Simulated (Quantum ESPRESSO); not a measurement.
**How cutoff, mesh and threshold together moves the magnetism of CuCO3**

One start of CuCO3 is run at each rung of cutoff, mesh and threshold together.

Calculated with Quantum ESPRESSO 7.5; PBE; plane waves with GBRV 1.5 PBE potentials, no spin-orbit coupling (settings of the first rung).

## Step 1: Starting point

Symmetry: Cm, No. 8, monoclinic system. The conventional cell has a = 7.933 Å, b = 4.821 Å, c = 3.092 Å, α = 90.00°, β = 98.99°, γ = 90.00°. Nearest to Cu lie 5 O at 1.98 to 2.22 Å. Nearest to C lie 3 O at 1.24 to 1.33 Å. Nearest to O lie 1 C at 1.33 Å and 2 Cu at 1.98 to 2.05 Å. Nearest to O lie 1 C at 1.24 Å and 1 Cu at 2.22 Å. Farther neighbours and most contacts between anions are not listed.

The cell comes from Materials Project 2023-11-01, a database of computed structures, and need not be the stable phase.

## Step 2: Rung 1, start ferro +

pw.in reads:

```
&CONTROL
  calculation = 'scf'
  prefix = 'pwscf'
  outdir = './tmp'
  pseudo_dir = './pseudo'
  disk_io = 'nowf'
/
&SYSTEM
  ibrav = 0
  nat = 5
  ntyp = 3
  ecutwfc = 22
  ecutrho = 154
  nbnd = 30
  occupations = 'smearing'
  smearing = 'fd'
  degauss = 0.00734986
  nspin = 2
  starting_magnetization(1) = 0.0526
  starting_magnetization(2) = 0
  starting_magnetization(3) = 0
/
&ELECTRONS
  conv_thr = 5d-06
  electron_maxstep = 150
  mixing_beta = 0.3
/
ATOMIC_SPECIES
Cu     63.5460 cu_pbe_v1.2.uspp.F.UPF
C      12.0110 c_pbe_v1.2.uspp.F.UPF
O      15.9990 o_pbe_v1.2.uspp.F.UPF
CELL_PARAMETERS angstrom
   3.9663880000   -2.4105040000    0.0000000000
   3.9663880000    2.4105040000    0.0000000000
  -0.4830720000    0.0000000000    3.0535620000
ATOMIC_POSITIONS crystal
Cu      0.4365460000    0.4365460000    0.4621060000
C       0.0214640000    0.0214640000    0.1105880000
O       0.7069100000    0.1716470000    0.9776150000
O       0.1716470000    0.7069100000    0.9776150000
O       0.1534340000    0.1534340000    0.3870780000
K_POINTS automatic
2 2 4 0 0 0
```

Started as:

```bash
$ OMP_NUM_THREADS=1 mpirun -n 2 pw.x -nk 2 -in pw.in > pw.out
```

The program printed:

```text
Program PWSCF v.7.5 starts

     Message from routine setup:
     using ibrav=0 with symmetry is DISCOURAGED, use correct ibrav instead

     K-points division:     npool     =       2
     Subspace diagonalization in iterative solution of the eigenvalue problem:

     bravais-lattice index     =            0
     lattice parameter (alat)  =       8.7710  a.u.
     unit-cell volume          =     394.0364 (a.u.)^3
     number of atoms/cell      =            5
     number of atomic types    =            3
     number of electrons       =        41.00
     number of Kohn-Sham states=           30
     kinetic-energy cutoff     =      22.0000  Ry
     charge density cutoff     =     154.0000  Ry
     scf convergence threshold =      5.0E-06
     mixing beta               =       0.3000
     number of iterations used =            8  plain     mixing
     Exchange-correlation= SLA  PW   PBE  PBE
                           (   1   4   3   4   0   0   0)

     celldm(1)=   8.771009  celldm(2)=   0.000000  celldm(3)=   0.000000
     celldm(4)=   0.000000  celldm(5)=   0.000000  celldm(6)=   0.000000

     crystal axes: (cart. coord. in units of alat)
               a(1) = (   0.854564  -0.519346   0.000000 )
               a(2) = (   0.854564   0.519346   0.000000 )
               a(3) = (  -0.104079   0.000000   0.657894 )

     reciprocal axes: (cart. coord. in units 2 pi/alat)
               b(1) = (  0.585094 -0.962749  0.092562 )
               b(2) = (  0.585094  0.962749  0.092562 )
               b(3) = ( -0.000000  0.000000  1.520001 )

     PseudoPot. # 1 for Cu read from file:
     cu_pbe_v1.2.uspp.F.UPF
     Pseudo is Ultrasoft + core correction, Zval = 19.0

     PseudoPot. # 2 for C  read from file:
     c_pbe_v1.2.uspp.F.UPF
     Pseudo is Ultrasoft + core correction, Zval =  4.0

     PseudoPot. # 3 for O  read from file:
     o_pbe_v1.2.uspp.F.UPF
     Pseudo is Ultrasoft + core correction, Zval =  6.0

     atomic species   valence    mass     pseudopotential
     Cu               19.00    63.54600     Cu( 1.00)
     C                 4.00    12.01100     C ( 1.00)
     O                 6.00    15.99900     O ( 1.00)

     Starting magnetic structure
     atomic species   magnetization
     Cu              0.053
     C               0.000
     O               0.000

      2 Sym. Ops. (no inversion) found

   Cartesian axes

     site n.     atom                  positions (alat units)
         1        Cu     tau(   1) = (   0.6980175   0.0000000   0.3040168  )
         2        C      tau(   2) = (   0.0251749  -0.0000000   0.0727552  )
         3        O      tau(   3) = (   0.6490343  -0.2779869   0.6431672  )
         4        O      tau(   4) = (   0.6490343   0.2779869   0.6431672  )
         5        O      tau(   5) = (   0.2219518   0.0000000   0.2546564  )

     number of k points=     9  Fermi-Dirac smearing, width (Ry)=  0.0073
                       cart. coord. in units 2pi/alat
        k(    1) = (   0.0000000   0.0000000   0.0000000), wk =   0.0625000
        k(    2) = (   0.0000000   0.0000000   0.3800003), wk =   0.1250000
        k(    3) = (   0.0000000   0.0000000  -0.7600007), wk =   0.0625000
        k(    4) = (  -0.2925469  -0.4813743  -0.0462808), wk =   0.1250000
        k(    5) = (  -0.2925469  -0.4813743   0.3337196), wk =   0.2500000
        [... 4 further k-points ...]

     Dense  grid:    12715 G-vectors     FFT dimensions: (  36,  36,  24)

     Smooth grid:     5497 G-vectors     FFT dimensions: (  27,  27,  18)

     Check: negative core charge=   -0.000005
     Generating pointlists ...
     new r_m :   0.1759 (alat units)  1.5431 (a.u.) for type    1
     new r_m :   0.1105 (alat units)  0.9695 (a.u.) for type    2
     new r_m :   0.1105 (alat units)  0.9695 (a.u.) for type    3

     Initial potential from superposition of free atoms

     starting charge      40.0000, renormalised to      41.0000
     Starting wfcs are   29 randomized atomic wfcs +    1 random wfcs

     Self-consistent Calculation

     iteration #  1     ecut=    22.00 Ry     beta= 0.30
     Davidson diagonalization with overlap
     ethr =  1.00E-02,  avg # of iterations =  5.3

     total energy              =    -509.82291838 Ry
     estimated scf accuracy    <       1.14988152 Ry

     total magnetization       =     0.86 Bohr mag/cell
     absolute magnetization    =     0.88 Bohr mag/cell

     iteration #  2     ecut=    22.00 Ry     beta= 0.30
     Davidson diagonalization with overlap
     ethr =  2.80E-03,  avg # of iterations =  2.0

     total energy              =    -509.94259958 Ry
     estimated scf accuracy    <       0.72947767 Ry

     total magnetization       =     0.15 Bohr mag/cell
     absolute magnetization    =     0.20 Bohr mag/cell

     [... further iterations left out ...]

     iteration #  8     ecut=    22.00 Ry     beta= 0.30
     Davidson diagonalization with overlap
     ethr =  3.44E-07,  avg # of iterations =  1.7

     total energy              =    -510.01953928 Ry
     estimated scf accuracy    <       0.00009354 Ry

     total magnetization       =     0.63 Bohr mag/cell
     absolute magnetization    =     0.66 Bohr mag/cell

     iteration #  9     ecut=    22.00 Ry     beta= 0.30
     Davidson diagonalization with overlap
     ethr =  2.28E-07,  avg # of iterations =  1.1

     Magnetic moment per site  (integrated on atomic sphere of radius R)
     atom   1 (R=0.176)  charge= 16.6895  magn=  0.4338
     atom   2 (R=0.111)  charge=  1.1644  magn= -0.0017
     atom   3 (R=0.111)  charge=  3.0749  magn=  0.0547
     atom   4 (R=0.111)  charge=  3.0749  magn=  0.0547
     atom   5 (R=0.111)  charge=  3.1001  magn=  0.0210

     End of self-consistent calculation

     [... lines left out ...]
     the Fermi energy is     4.6408 ev

!    total energy              =    -510.01962078 Ry
     estimated scf accuracy    <       0.00000397 Ry
     smearing contrib. (-TS)   =      -0.00661770 Ry
     internal energy E=F+TS    =    -510.01300308 Ry

     The total energy is F=E-TS. E is the sum of the following terms:
     one-electron contribution =    -453.71994041 Ry
     hartree contribution      =     242.69946956 Ry
     xc contribution           =     -63.82228205 Ry
     ewald contribution        =    -235.17025018 Ry

     total magnetization       =     0.64 Bohr mag/cell
     absolute magnetization    =     0.67 Bohr mag/cell

     convergence has been achieved in   9 iterations

=------------------------------------------------------------------------------=
   JOB DONE.
=------------------------------------------------------------------------------=
```

Elapsed: 2.7 s, on 2 MPI ranks of AMD EPYC 9R45, shared host; peak memory 0.17 GiB.

Spin moment in the atom's sphere by atom:

```csv
atom,spin moment in the atom's sphere (μB)
Cu1,0.434
C2,-0.002
O3,0.055
O4,0.055
O5,0.021
```

This step gave:

```yaml
magnetization: 0.639 μB
final_state: ferromagnetic
```

## Step 3: Rung 2, start ferro +

Edit pw.in of step 2 so:

```diff
@@ -11,4 +11,4 @@
   ntyp = 3
-  ecutwfc = 22
-  ecutrho = 154
+  ecutwfc = 30
+  ecutrho = 210
   nbnd = 30
@@ -23,3 +23,3 @@
 &ELECTRONS
-  conv_thr = 5d-06
+  conv_thr = 5d-07
   electron_maxstep = 150
@@ -42,2 +42,2 @@
 K_POINTS automatic
-2 2 4 0 0 0
+4 4 4 0 0 0
```

The program printed:

```text
     [... lines left out ...]
Program PWSCF v.7.5 starts
     [... lines left out ...]
     number of atoms/cell      =            5
     [... lines left out ...]
     number of electrons       =        41.00
     number of Kohn-Sham states=           30
     kinetic-energy cutoff     =      30.0000  Ry
     charge density cutoff     =     210.0000  Ry
     scf convergence threshold =      5.0E-07
     [... lines left out ...]
      2 Sym. Ops. (no inversion) found
     [... lines left out ...]
     number of k points=    24  Fermi-Dirac smearing, width (Ry)=  0.0073
     [... lines left out ...]
     iteration # 12     ecut=    30.00 Ry     beta= 0.30
     [... lines left out ...]
     Magnetic moment per site  (integrated on atomic sphere of radius R)
     atom   1 (R=0.176)  charge= 16.5019  magn=  0.4811
     atom   2 (R=0.111)  charge=  1.1752  magn=  0.0001
     atom   3 (R=0.111)  charge=  3.1154  magn=  0.0691
     atom   4 (R=0.111)  charge=  3.1154  magn=  0.0691
     atom   5 (R=0.111)  charge=  3.1404  magn=  0.0248
     [... lines left out ...]
     the Fermi energy is     4.7034 ev
!    total energy              =    -511.96080320 Ry
     estimated scf accuracy    <       0.00000027 Ry
     smearing contrib. (-TS)   =      -0.00406778 Ry
     [... lines left out ...]
     total magnetization       =     0.74 Bohr mag/cell
     absolute magnetization    =     0.78 Bohr mag/cell
     convergence has been achieved in  12 iterations
```

Wall time 7.4 s (2 MPI ranks); peak memory 0.22 GiB.

Spin moment in the atom's sphere by atom:

```
atom  spin moment in the atom's sphere (μB)
 Cu1                                  0.481
  C2                                  0.000
  O3                                  0.069
  O4                                  0.069
  O5                                  0.025
```

This step gave:

```
magnetization : 0.737 μB
final state   : ferromagnetic
```

## Step 4: Rung 3, start ferro +

Edit pw.in of step 3 so:

```diff
@@ -11,4 +11,4 @@
   ntyp = 3
-  ecutwfc = 30
-  ecutrho = 210
+  ecutwfc = 40
+  ecutrho = 280
   nbnd = 30
@@ -23,3 +23,3 @@
 &ELECTRONS
-  conv_thr = 5d-07
+  conv_thr = 1d-08
   electron_maxstep = 150
@@ -42,2 +42,2 @@
 K_POINTS automatic
-4 4 4 0 0 0
+8 8 8 0 0 0
```

The program printed:

```text
     [... lines left out ...]
Program PWSCF v.7.5 starts
     [... lines left out ...]
     number of atoms/cell      =            5
     [... lines left out ...]
     number of electrons       =        41.00
     number of Kohn-Sham states=           30
     kinetic-energy cutoff     =      40.0000  Ry
     charge density cutoff     =     280.0000  Ry
     scf convergence threshold =      1.0E-08
     [... lines left out ...]
      2 Sym. Ops. (no inversion) found
     [... lines left out ...]
     number of k points=   150  Fermi-Dirac smearing, width (Ry)=  0.0073
     [... lines left out ...]
     iteration # 15     ecut=    40.00 Ry     beta= 0.30
     [... lines left out ...]
     Magnetic moment per site  (integrated on atomic sphere of radius R)
     atom   1 (R=0.176)  charge= 16.4801  magn=  0.4472
     atom   2 (R=0.111)  charge=  1.1782  magn=  0.0001
     atom   3 (R=0.111)  charge=  3.1123  magn=  0.0641
     atom   4 (R=0.111)  charge=  3.1123  magn=  0.0641
     atom   5 (R=0.111)  charge=  3.1362  magn=  0.0229
     [... lines left out ...]
     the Fermi energy is     4.7097 ev
!    total energy              =    -512.05567916 Ry
     estimated scf accuracy    <          5.8E-09 Ry
     smearing contrib. (-TS)   =      -0.00435271 Ry
     [... lines left out ...]
     total magnetization       =     0.68 Bohr mag/cell
     absolute magnetization    =     0.72 Bohr mag/cell
     convergence has been achieved in  15 iterations
```

Wall time 54 s (2 MPI ranks); peak memory 0.44 GiB; 1.8 min of CPU time.

Numbers from this step:

```
magnetization  : 0.683 μB
final state    : ferromagnetic
largest moment : 0.4472 μB
```

## Step 5: Rung 4, start ferro +

Edit pw.in of step 4 so:

```diff
@@ -11,4 +11,4 @@
   ntyp = 3
-  ecutwfc = 40
-  ecutrho = 280
+  ecutwfc = 52
+  ecutrho = 364
   nbnd = 30
@@ -23,3 +23,3 @@
 &ELECTRONS
-  conv_thr = 1d-08
+  conv_thr = 5d-10
   electron_maxstep = 150
@@ -42,2 +42,2 @@
 K_POINTS automatic
-8 8 8 0 0 0
+10 10 10 0 0 0
```

The program printed:

```text
     [... lines left out ...]
Program PWSCF v.7.5 starts
     [... lines left out ...]
     number of atoms/cell      =            5
     [... lines left out ...]
     number of electrons       =        41.00
     number of Kohn-Sham states=           30
     kinetic-energy cutoff     =      52.0000  Ry
     charge density cutoff     =     364.0000  Ry
     scf convergence threshold =      5.0E-10
     [... lines left out ...]
      2 Sym. Ops. (no inversion) found
     [... lines left out ...]
     number of k points=   282  Fermi-Dirac smearing, width (Ry)=  0.0073
     [... lines left out ...]
     iteration # 17     ecut=    52.00 Ry     beta= 0.30
     [... lines left out ...]
     Magnetic moment per site  (integrated on atomic sphere of radius R)
     atom   1 (R=0.176)  charge= 16.4806  magn=  0.4526
     atom   2 (R=0.111)  charge=  1.1786  magn=  0.0001
     atom   3 (R=0.111)  charge=  3.1138  magn=  0.0648
     atom   4 (R=0.111)  charge=  3.1138  magn=  0.0648
     atom   5 (R=0.111)  charge=  3.1379  magn=  0.0231
     [... lines left out ...]
     the Fermi energy is     4.7068 ev
!    total energy              =    -512.06026032 Ry
     estimated scf accuracy    <          2.0E-10 Ry
     smearing contrib. (-TS)   =      -0.00433214 Ry
     [... lines left out ...]
     total magnetization       =     0.69 Bohr mag/cell
     absolute magnetization    =     0.73 Bohr mag/cell
     convergence has been achieved in  17 iterations
```

Wall time 3.5 min (2 MPI ranks); peak memory 0.98 GiB; 7 min of CPU time.

Read from the output:

- magnetization: 0.691 μB
- final state: ferromagnetic
- largest moment: 0.4526 μB

## Step 6: The rungs together

Ladder, by row:

```
rung  cutoff (eV)      mesh  state from the first start  moment, first (μB)  CPU time (s)
   1          299     2x2x4               ferromagnetic              0.4338          5.05
   2          408     4x4x4               ferromagnetic              0.4811         14.48
   3          544     8x8x8               ferromagnetic              0.4472         107.7
   4          707  10x10x10               ferromagnetic              0.4526         420.2
```

## Step 7: What came out

```
range of the largest moment, first start             : 0.434 to 0.481 μB
range of CPU time                                    : 5 s to 7 min
first rung that agrees with the last (margins below) : 1
```

In words: From rung 1 on the states are those of the last rung, the moments stay within 0.03 μB of it; rung 1 took 1.2 % of its CPU time. Energies are free energies at an electronic temperature of 1160 K, which lowers moments and differences where the moments are itinerant. No Hubbard term acts here. In such compounds local and semilocal functionals without one often delocalise the d electrons, and can shrink or lose moments and miss the size, sign and order of the couplings. The smearing term is large for its width, so states at the Fermi level are partly filled: at this level the cell is a metal or has a gap of a few widths at most.

[Logs and program files are shortened in this print: banners, set-up blocks, solver, clock and traceback lines can be left out without a mark of their own.]

[Logs are printed without paths, hosts, clocks, repeated set-up lines and the standing remarks that a program may print on its own settings, such as how far it seeks lower states.]

[Hosts, paths, dates, database ids (printed as entryN), source tags and the programs' standing remarks are cut or masked in the printed files.]

[Where a cell is said to come from a database of computed structures, the database is the Materials Project.]
